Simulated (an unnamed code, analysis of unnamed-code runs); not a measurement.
# Reproducing a measured local vibrational mode: U centre (hydride ion on a halide site) in LiF

Subject: U centre (hydride ion on a halide site) in LiF. Wanted: its local vibrational mode, in one set-up (PBE, 64-site cell, PBE lattice, 420 eV, k: the single point 1/4 1/4 1/4). The model is a cell of 64 host atoms with 1 F taken out and 1 H put in. The frequencies come from force constants among the defect atom and its neighbours, with the masses of the isotopes named. A local or semilocal functional is the cheapest first rung.

Measured beforehand: Threefold local mode of H-: 1024 cm⁻¹, by infrared absorption (4.2-77 K) (quoted in “Electronic Absorption and Internal and External Vibrational Data of Atomic and Molecular Ions Doped in Alkali Halide Crystals (NSRDS-NBS 52)”, 1974, S. C. Jain, A. V. R. Warrier, S. K. Agarwal, quoting earlier work (1969)). Threefold local mode of D-: 746 cm⁻¹, by infrared absorption (4.2-77 K) (quoted in “Electronic Absorption and Internal and External Vibrational Data of Atomic and Molecular Ions Doped in Alkali Halide Crystals (NSRDS-NBS 52)”, 1974, S. C. Jain, A. V. R. Warrier, S. K. Agarwal, quoting earlier work (1969)). The runs below try to reproduce this.

Method: plane-wave PAW DFT, PBE; relaxation of all atoms of a defect supercell, in the unnamed code.

## 1. The structure

The cell holds 64 atoms: 32 Li, 31 F and 1 H. Its edges and angles: a = 8.134 Å, b = 8.134 Å, c = 8.134 Å, α = 90.0°, β = 90.0°, γ = 90.0°. It derives from LiF (space group Fm-3m). Nearest the centre at fractional (0.250, 0.500, 0.500): H31 at 0.00 Å, Li28 at 2.03 Å, Li12 at 2.03 Å, Li19 at 2.03 Å, Li25 at 2.03 Å, Li57 at 2.03 Å, Li27 at 2.03 Å, F24 at 2.88 Å.

The host's primitive cell comes from a first run (plane-wave PAW DFT, PBE; relaxation of the host's cell and atoms): vectors of 2.876, 2.876 and 2.876 Å. That is 8.41 Å³ an atom, 2.9 % over the diffraction cell's volume. The supercell is built on it.

## 2. Relaxation, charge 0

Every later number rests on the structure around the defect, so the atoms are relaxed at the host's lattice first.

relax/input.yaml reads:

```yaml
relax:
  f_tol: 0.01
  max_steps: 80
  escape_saddle: false
crystal:
  lattice:
    - [8.1342575, 0.0, 0.0]
    - [0.0, 8.1342575, 0.0]
    - [0.0, 0.0, 8.1342575]
  atoms:
    - { symbol: Li, position: [0.0, 0.0, 0.0] }
    - { symbol: Li, position: [0.0, 0.25, 0.25] }
    - { symbol: Li, position: [0.25, 0.0, 0.25] }
    - { symbol: Li, position: [0.25, 0.25, 0.0] }
    - { symbol: F, position: [0.0, 0.0, 0.25] }
    - { symbol: F, position: [0.0, 0.25, 0.0] }
    - { symbol: F, position: [0.25, 0.0, 0.0] }
    - { symbol: F, position: [0.25, 0.25, 0.25] }
    - { symbol: Li, position: [0.0, 0.0, 0.5] }
    - { symbol: Li, position: [0.0, 0.25, 0.75] }
    - { symbol: Li, position: [0.25, 0.0, 0.75] }
    - { symbol: Li, position: [0.25, 0.25, 0.5] }
    - { symbol: F, position: [0.0, 0.0, 0.75] }
    - { symbol: F, position: [0.0, 0.25, 0.5] }
    - { symbol: F, position: [0.25, 0.0, 0.5] }
    - { symbol: F, position: [0.25, 0.25, 0.75] }
    - { symbol: Li, position: [0.0, 0.5, 0.0] }
    - { symbol: Li, position: [0.0, 0.75, 0.25] }
    - { symbol: Li, position: [0.25, 0.5, 0.25] }
    - { symbol: Li, position: [0.25, 0.75, 0.0] }
    - { symbol: F, position: [0.0, 0.5, 0.25] }
    - { symbol: F, position: [0.0, 0.75, 0.0] }
    - { symbol: F, position: [0.25, 0.5, 0.0] }
    - { symbol: F, position: [0.25, 0.75, 0.25] }
    - { symbol: Li, position: [0.0, 0.5, 0.5] }
    - { symbol: Li, position: [0.0, 0.75, 0.75] }
    - { symbol: Li, position: [0.25, 0.5, 0.75] }
    - { symbol: Li, position: [0.25, 0.75, 0.5] }
    - { symbol: F, position: [0.0, 0.5, 0.75] }
    - { symbol: F, position: [0.0, 0.75, 0.5] }
    - { symbol: H, position: [0.25, 0.5, 0.5] }
    - { symbol: F, position: [0.25, 0.75, 0.75] }
    - { symbol: Li, position: [0.5, 0.0, 0.0] }
    - { symbol: Li, position: [0.5, 0.25, 0.25] }
    - { symbol: Li, position: [0.75, 0.0, 0.25] }
    - { symbol: Li, position: [0.75, 0.25, 0.0] }
    - { symbol: F, position: [0.5, 0.0, 0.25] }
    - { symbol: F, position: [0.5, 0.25, 0.0] }
    - { symbol: F, position: [0.75, 0.0, 0.0] }
    - { symbol: F, position: [0.75, 0.25, 0.25] }
    - { symbol: Li, position: [0.5, 0.0, 0.5] }
    - { symbol: Li, position: [0.5, 0.25, 0.75] }
    - { symbol: Li, position: [0.75, 0.0, 0.75] }
    - { symbol: Li, position: [0.75, 0.25, 0.5] }
    - { symbol: F, position: [0.5, 0.0, 0.75] }
    - { symbol: F, position: [0.5, 0.25, 0.5] }
    - { symbol: F, position: [0.75, 0.0, 0.5] }
    - { symbol: F, position: [0.75, 0.25, 0.75] }
    - { symbol: Li, position: [0.5, 0.5, 0.0] }
    - { symbol: Li, position: [0.5, 0.75, 0.25] }
    - { symbol: Li, position: [0.75, 0.5, 0.25] }
    - { symbol: Li, position: [0.75, 0.75, 0.0] }
    - { symbol: F, position: [0.5, 0.5, 0.25] }
    - { symbol: F, position: [0.5, 0.75, 0.0] }
    - { symbol: F, position: [0.75, 0.5, 0.0] }
    - { symbol: F, position: [0.75, 0.75, 0.25] }
    - { symbol: Li, position: [0.5, 0.5, 0.5] }
    - { symbol: Li, position: [0.5, 0.75, 0.75] }
    - { symbol: Li, position: [0.75, 0.5, 0.75] }
    - { symbol: Li, position: [0.75, 0.75, 0.5] }
    - { symbol: F, position: [0.5, 0.5, 0.75] }
    - { symbol: F, position: [0.5, 0.75, 0.5] }
    - { symbol: F, position: [0.75, 0.5, 0.5] }
    - { symbol: F, position: [0.75, 0.75, 0.75] }
basis:
  ecutwfc: 420
  xc_grid: 2
hamiltonian:
  xc: pbe
kpoints:
  mp_grid: { grid: [1, 1, 1], shift: [0.25, 0.25, 0.25] }
scf:
  occupations: { method: fermi_dirac, width: 0.01 }
  max_iter: 120
output:
  forces: true
checkpoint:
  write: "../relax.run"
  compress: false
  write_wavefunctions: true
  write_every: 100000
```

Run with:

```console
> dft run input.yaml --threads 2 --pin off --max-ram 3768MiB --backend cpu --events-out ev --progress --plain --runs-dir out
```

Numbers of over 12 decimals in the logs are rounded to 6 here.

What it wrote:

```text
[... repeated set-up lines and file paths are left out, and long positions are rounded to six places ...]
Engine: dft, x86_64-unknown-linux-gnu
Pseudopotentials: kind: paw
Pseudopotential: Li, paw, valence charge 3, recommended cutoff 420 eV (normal), Li.paw
Pseudopotential: F, paw, valence charge 7, recommended cutoff 420 eV (normal), F.paw
Pseudopotential: H, paw, valence charge 1, recommended cutoff 420 eV (normal), H.paw
Functional definition: PBE
  parameter kappa = 0.804
  parameter beta = 0.066725
  exchange = pbe_x(kappa = kappa, mu = beta*pi^2/3)
  correlation = pbe_c(beta = beta)
Crystal: 64 atoms, lattice volume = 538.212 Å³
Basis set: ecut = 420 eV, 10443 PW (Γ), exchange–correlation on 120×120×120 points (8 copies of the dense FFT grid, shifted against one another)
Bands: 221, of which v1, the nominal top of the filled ones, is band 157 counted from 1 (156 counted from 0)
Symmetry: 12 space group operations
k-points: 1
Non-local potential: Li, projectors of the file, l = 0: 3, l = 1: 2, l = 2: 1
Non-local potential: F, projectors of the file, l = 0: 2, l = 1: 2, l = 2: 1
Non-local potential: H, projectors of the file, l = 0: 2, l = 1: 1
PAW form: soft (Blöchl's): semilocal exchange-correlation on the pseudo side does not see the compensation charge
PAW one-centre angular grid: Li, 110 points (default); XC on 64 Gauss nodes
PAW one-centre angular grid: F, 110 points (default); XC on 64 Gauss nodes
PAW one-centre angular grid: H, 110 points (default); XC on 64 Gauss nodes
Initial density: superposition of atomic densities (neutral atoms: chi_scale 0, normalization atom), corrected by the library's trained network
Initial wavefunctions: pseudopotential atomic-orbital guess
Functional: x = pbe(κ = 0.804, μ = 0.219515), c = pbe(β = 0.066725)
SCF iter   1: F=—  HF=-31722.552249 eV  |F-HF|=—  |Δ(HF+E_count)|=         —  Δρ=7.27e-4  dr2=1.94e-3  ethr=1.77e-3  ⟨swp⟩=6.0  Hψ=949  notcnv=0  defer=22
preconditioner: auto → Resta (q_TF=auto, 2.494 Å⁻¹)  ε∞=2.7  [insulator: Δε(μ)=7.265 eV  Ē_g=19.672 eV  σ=0.010 eV  W_gap=1.00  n_scr=146 (ndim 8)  ℏωp=25.3 eV  f_vac=0.000  D(μ)=0.00/eV (n_scr^D=0)  ε∞_Penn≈2.7]
SCF iter   2: F=—  HF=-31722.573043 eV  |F-HF|=—  |Δ(HF+E_count)|=   2.08e-2  Δρ=3.61e-4  dr2=4.36e-4  ethr=6.16e-7  ⟨swp⟩=2.0  Hψ=356  notcnv=0  defer=56
SCF iter   3: F=—  HF=-31722.574106 eV  |F-HF|=—  |Δ(HF+E_count)|=   1.06e-3  Δρ=1.27e-4  dr2=9.30e-5  ethr=1.39e-7  ⟨swp⟩=2.0  Hψ=267  notcnv=0  defer=56
SCF iter   4: F=—  HF=-31722.574242 eV  |F-HF|=—  |Δ(HF+E_count)|=   1.36e-4  Δρ=3.01e-5  dr2=4.56e-6  ethr=2.96e-8  ⟨swp⟩=2.0  Hψ=259  notcnv=0  defer=56
iter 5 did not close the SCF: its close was put off for the readings that it lacked (scf_convergence_deferred on its scf_iter line)
SCF iter   5: F=-31722.574243 eV  HF=-31722.574244 eV  |F-HF|=7.90e-7  |Δ(HF+E_count)|=   1.26e-6  Δρ=1.88e-5  dr2=1.08e-6  ethr=1.45e-9  ⟨swp⟩=2.0  Hψ=296  notcnv=0  defer=56
SCF iter   6: F=-31722.574243 eV  HF=-31722.574243 eV  |F-HF|=3.69e-8  |Δ(HF+E_count)|=   2.55e-7  Δρ=3.77e-6  dr2=4.80e-8  ethr=3.43e-10  ⟨swp⟩=1.0  Hψ=509  notcnv=0
SCF 1 converged in 6 iterations: F = -31722.574243 eV  dr2 = 4.80e-8
  greatest PAW one-centre occupation: 1.000 electrons in one spin orbital (limit 2), on the Li atom at site 51 (counted from 0), in its partial waves of l = 0
relax step   1: F+E_penalty+E_count = -31722.57424348 eV  Δ(F+E_penalty+E_count) = +0.000e0 eV  max|allowed force component| = 3.319e-2 eV/Å  Δτ_max = 0.0000 Å  (6 SCF iters, dr2 threshold 2.50e-6 eV, accepted)
[... the SCF cycles and remarks between the steps are left out from here to the last step ...]
relax step   2: F+E_penalty+E_count = -31722.57474186 eV  Δ(F+E_penalty+E_count) = -4.984e-4 eV  max|allowed force component| = 1.518e-2 eV/Å  Δτ_max = 0.0028 Å  (5 SCF iters, accepted)
SCF iter   1: F=—  HF=-31722.554109 eV  |F-HF|=—  |Δ(HF+E_count)|=         —  Δρ=2.28e-4  dr2=1.38e-4  ethr=4.17e-7  ⟨swp⟩=4.0  Hψ=501  notcnv=0  defer=56
SCF iter   2: F=—  HF=-31722.554150 eV  |F-HF|=—  |Δ(HF+E_count)|=   4.15e-5  Δρ=1.23e-4  dr2=4.45e-5  ethr=4.41e-8  ⟨swp⟩=1.0  Hψ=255  notcnv=0  defer=56
SCF iter   3: F=—  HF=-31722.574977 eV  |F-HF|=—  |Δ(HF+E_count)|=   2.08e-2  Δρ=4.40e-5  dr2=6.07e-6  ethr=1.42e-8  ⟨swp⟩=2.0  Hψ=330  notcnv=0  defer=56
SCF iter   4: F=—  HF=-31722.574977 eV  |F-HF|=—  |Δ(HF+E_count)|=   4.57e-7  Δρ=1.31e-5  dr2=3.59e-7  ethr=1.93e-9  ⟨swp⟩=3.0  Hψ=267  notcnv=0  defer=56
SCF iter   5: F=-31722.574978 eV  HF=-31722.574977 eV  |F-HF|=2.67e-8  |Δ(HF+E_count)|=   9.54e-7  Δρ=2.51e-6  dr2=1.36e-8  ethr=3.18e-11  ⟨swp⟩=3.0  Hψ=539  notcnv=0
SCF 3 converged in 5 iterations: F = -31722.574978 eV  dr2 = 1.36e-8
relax step   3: F+E_penalty+E_count = -31722.57497752 eV  Δ(F+E_penalty+E_count) = -2.357e-4 eV  max|allowed force component| = 3.250e-3 eV/Å  Δτ_max = 0.0028 Å  (5 SCF iters, accepted)
NSCF: frozen V_eff on 1 k-points
the band table was solved once a step of the walk had ended and its energy, with any forces and stress, was formed, with the checks that follow a solve (1005 applications of the Hamiltonian). They found nothing against the state; [...]
SCF converged after 5 iterations
Free energy (F): -31722.574978 eV
Harris-Foulkes:  -31722.574977 eV  (|F-HF|=2.67e-8)
Internal energy: -31722.574978 eV  (E = F + TS)
E sigma→0 (E₀):  -31722.574978 eV
Fermi energy:    6.361951 eV
--- Per-component energies (eV) ---
  E_band       = -3826.621024
  E_kinetic    = 7172.837697
  E_local      = -20636.587466  (includes V_loc(G=0)·N_el)
  E_nonlocal   = 1218.397284
  E_hartree    = 7277.522348
  E_xc         = -2864.017397
  E_vxc        = -3673.622720  (∫ρ·V_xc dr)
  E_paw        = -6895.867307  (= ΣΔE_a)
  E_vpaw       = -2462.757255  (= ΣTr[D̂ρ^β])
  E_aug_tail   = 0.068348  (compensation charges beyond the density's cutoff)
  E_ewald      = -16994.928484
  E_smearing   = -0.000000  (= −TS)
  E_closure    = 0.000000  (closes the sum)
  Σ components = -31722.574978   (vs F -31722.574978, Δ=0.00e0)
--- Forces (eV/Å), atoms counted from 1 ---
  atom   1  Li    -0.00092053     0.00000332     0.00000332
  atom   2  Li     0.00296273     0.00296273     0.00296273
  [... 9 atoms left out ...]
  atom  12  Li    -0.00007878     0.00066945    -0.00007878
  [... 1 atom left out ...]
  atom  14  F     -0.00069359    -0.00069359    -0.00005785
  [... 4 atoms left out ...]
  atom  19  Li    -0.00007878    -0.00007878     0.00066945
  [... 4 atoms left out ...]
  atom  24  F     -0.00000000     0.00071075    -0.00071075
  atom  25  Li     0.00066945    -0.00007878    -0.00007878
  [... 1 atom left out ...]
  atom  27  Li     0.00007878     0.00007878    -0.00066945
  atom  28  Li     0.00007878    -0.00066945     0.00007878
  [... 1 atom left out ...]
  atom  30  F     -0.00071075     0.00071075    -0.00000000
  atom  31  H     -0.00000000     0.00000000     0.00000000
  [... 25 atoms left out ...]
  atom  57  Li    -0.00066945     0.00007878     0.00007878
  [... 7 atoms left out ...]
  max |Σ_I F_I| component: 4.45e-18 eV/Å
--- Band table (eV) ---
  k-point 0: bands = ["-40.3019", "-40.2873", "-40.2873", "-40.2821", [... 213 left out ...] "18.2360", "18.2360", "18.2953", "18.4136"]
--- Relaxed structure (3 steps of the walk, 3 accepted, 0 SCFs on fresh bases) ---
  F+E_penalty+E_count = -31722.57497752 eV   max|allowed force component| = 3.250e-3 eV/Å
  atoms:
    - { symbol: Li, position: [2.7322506007967607e-6, 4.260713619949627e-7, 4.2607136199496303e-7] }
    - { symbol: Li, position: [0.000154, 0.250154, 0.250154] }
    [... 9 atoms left out ...]
    - { symbol: Li, position: [0.249981, 0.249314, 0.499981] }
    [... 1 atom left out ...]
    - { symbol: F, position: [8.023732543194841e-5, 0.250080, 0.499989] }
    [... 4 atoms left out ...]
    - { symbol: Li, position: [0.249981, 0.499981, 0.249314] }
    [... 4 atoms left out ...]
    - { symbol: F, position: [0.25, 0.749915, 0.250085] }
    - { symbol: Li, position: [-0.000686, 0.499981, 0.499981] }
    [... 1 atom left out ...]
    - { symbol: Li, position: [0.250019, 0.500019, 0.750686] }
    - { symbol: Li, position: [0.250019, 0.750686, 0.500019] }
    [... 1 atom left out ...]
    - { symbol: F, position: [8.507305008410395e-5, 0.749915, 0.5] }
    - { symbol: H, position: [0.25, 0.5, 0.5] }
    [... 25 atoms left out ...]
    - { symbol: Li, position: [0.500686, 0.500019, 0.500019] }
    [... 7 atoms left out ...]
```

It took 13 s on 2 threads of Intel Xeon Platinum 8375C at 2.90GHz (Ice Lake), shared host; peak memory 1.1 GiB; 25 s of CPU time.

Relaxation path:

```csv
step,energy less that of the first step (eV),largest force component (eV/Å)
1,0.0000,0.0332
2,-0.0005,0.0152
3,-0.0007,0.0032
```

Forces are held to the 12 operations that the run works with; a distortion that breaks them can't arise in this run.

Neighbours of H31 at the end:

```csv
atom,distance (Å)
Li28,2.039
Li27,2.039
Li57,2.039
Li25,2.039
Li12,2.039
Li19,2.039
F30,2.875
F29,2.875
F24,2.875
F46,2.875
F16,2.875
F53,2.875
F21,2.875
F8,2.875
F14,2.875
F61,2.875
```

This step gave:

```yaml
free_energy: -31722.5750 eV
```

## 3. Local vibrational modes

A local mode lives on the defect and the atoms next to it, so only the sites listed in the input are displaced, which costs far fewer SCF runs than the whole cell would.

This step: plane-wave PAW DFT, PBE; finite-displacement force constants among the atoms nearest to a defect, the others at rest.

modes/input.yaml reads:

```yaml
crystal:
  lattice:
    - [8.1342575, 0.0, 0.0]
    - [0.0, 8.1342575, 0.0]
    - [0.0, 0.0, 8.1342575]
  atoms:
    - { symbol: Li, position: [2.732e-06, 4.26e-07, 4.26e-07] }
    - { symbol: Li, position: [0.000153587, 0.250153587, 0.250153587] }
[... 9 atom lines left out ...]
    - { symbol: Li, position: [0.249981192, 0.24931377, 0.499981192] }
[... 6 atom lines left out ...]
    - { symbol: Li, position: [0.249981192, 0.499981192, 0.24931377] }
[... 4 atom lines left out ...]
    - { symbol: F, position: [0.25, 0.749914927, 0.250085073] }
    - { symbol: Li, position: [-0.00068623, 0.499981192, 0.499981192] }
[... 1 atom line left out ...]
    - { symbol: Li, position: [0.250018808, 0.500018808, 0.75068623] }
    - { symbol: Li, position: [0.250018808, 0.75068623, 0.500018808] }
    - { symbol: F, position: [8.5073e-05, 0.5, 0.749914927] }
    - { symbol: F, position: [8.5073e-05, 0.749914927, 0.5] }
    - { symbol: H, position: [0.25, 0.5, 0.5] }
[... 14 atom lines left out ...]
    - { symbol: F, position: [0.499914927, 0.250085073, 0.5] }
[... 6 atom lines left out ...]
    - { symbol: F, position: [0.499914927, 0.5, 0.250085073] }
[... 3 atom lines left out ...]
    - { symbol: Li, position: [0.50068623, 0.500018808, 0.500018808] }
[... 6 atom lines left out ...]
    - { symbol: F, position: [0.749995842, 0.749961304, 0.749961304] }
basis:
  ecutwfc: 420
  xc_grid: 2
hamiltonian:
  xc: pbe
kpoints:
  mp_grid: { grid: [1, 1, 1], shift: [0.25, 0.25, 0.25] }
scf:
  occupations: { method: fermi_dirac, width: 0.01 }
  max_iter: 120
output: {}
checkpoint:
  read: "../relax.run"
phonons:
  supercell: [1, 1, 1]
  displaced_sites: [11, 18, 24, 26, 27, 30, 56]
```

What it wrote:

```text
[...]
Crystal: 64 atoms, lattice volume = 538.212 Å³
Basis set: ecut = 420 eV, 10443 PW (Γ), exchange–correlation on 120×120×120 points (8 copies of the dense FFT grid, shifted against one another)
Bands: 221, of which v1, the nominal top of the filled ones, is band 157 counted from 1 (156 counted from 0)
[... 1 set-up line as in the run before ...]
k-points: 1
[...]
iter 1 solved again at ethr=4.27e-12 eV; its pass at ethr=3.10e-3 eV (dr2=1.34e-8 eV) is discarded
[...]
SCF iter   4: F=-31722.574978 eV  HF=-31722.574978 eV  |F-HF|=4.00e-11  |Δ(HF+E_count)|=  8.51e-10  Δρ=8.72e-8  dr2=3.36e-11  ethr=1.00e-12  ⟨swp⟩=2.0  Hψ=635  notcnv=0
SCF 1 converged in 4 iterations: F = -31722.574978 eV  dr2 = 3.36e-11
[...]
Symmetry: 2 space group operations
[...]
SCF 2 converged in 8 iterations: F = -31722.574968 eV  dr2 = 1.82e-12
[...]
force constants formed among 7 of 64 sites (Li 11, Li 18, Li 24, Li 26, Li 27, H 30, Li 56); the other 57 at rest. The modes move the named sites alone.
  the frequencies, the zero-point energy and the sums are of the block with the acoustic sum rule laid on its rows. Row sums over every site: 5.6e-3 eV/Å² at the most
  transpose residual: 2.7e-5 eV/Å²
  largest component of a force at the reference: 6.9e-4 eV/Å on a named site, 3.2e-3 eV/Å on a site at rest
  frequencies among the named sites at Γ of the cell (cm⁻¹): 294.24 294.24 294.37 301.01 301.01 301.07 339.19 339.19 345.17 345.17 345.21 379.66 379.66 379.66 417.57 417.62 417.62 477.44 934.76 934.76 936.97
  unstable modes among the named sites: 0
  frequencies as built, with no sum rule (cm⁻¹): 294.61 294.61 294.74 301.21 301.21 301.27 339.35 339.35 345.49 345.49 345.53 379.92 379.93 379.93 417.84 417.89 417.89 477.55 934.70 934.70 936.92
  zero-point energy: 0.568815 eV/cell   skipped modes (ω ≤ 0): 0
  not written: the harmonic force-constant file, the file of eigenvectors (these modes' are written with the force constants), the density of states and the dispersion, which are of every site
[key lines of the parts left out:]
SCF converged after 4 iterations
Free energy (F): -31722.574978 eV
Fermi energy:    6.361954 eV
```

Elapsed: 38 s, on 2 threads; peak memory 1.1 GiB; 72 s of CPU time.

The column dr2 measures how far the density is from self-consistency, as an energy; F and HF (Harris–Foulkes) agree once it is small.

This step gave:

```yaml
free_energy: -31722.5750 eV
```

The modes with the largest weight on the probed atoms (the light atom of a pair), for the masses of each isotope. Modes of the displaced atoms (local only where they lie over the host's phonons):

```csv
isotopes,mode (cm⁻¹),share of the defect atoms
H,937,0.984
H,934.8,0.984
H,934.8,0.984
D,669.2,0.954
D,667.6,0.954
D,667.6,0.954
```

## 4. What came out

```yaml
distance_from_the_defect_atom_to_its_nearest_neighbour: 2.039 Å
threefold_local_mode_of_h: 936 cm⁻¹
threefold_local_mode_of_d: 668 cm⁻¹
time_of_the_whole_chain: 53 s on 2 threads
```

Threefold local mode of H-: computed 936 cm⁻¹, measured 1024 cm⁻¹; 88 cm⁻¹ (9 %) below the measurement. Threefold local mode of D-: computed 668 cm⁻¹, measured 746 cm⁻¹; 78 cm⁻¹ (10 %) below the measurement. The ion's well is wide, so the mode is sensitive to the lattice constant, one possible source of the difference. Only the named neighbours move, so modes near the host's band are approximate. Limits: the one k-point off the zone centre lowers the symmetry, so the threefold mode splits and its value here is the mean of the parts; the periodic copies of the defect are only 8.1 Å apart.

[Logs are printed without paths, hosts, clocks, repeated set-up lines and the standing remarks that a program may print on its own settings, such as how far it seeks lower states.]

[Hosts, paths, dates, database ids (printed as entryN), source tags and the programs' standing remarks are cut or masked in the printed files.]

[For some hosts the program warned that the k-mesh of the response run may be too coarse for force constants and the static dielectric constant; such warnings are not shown here.]
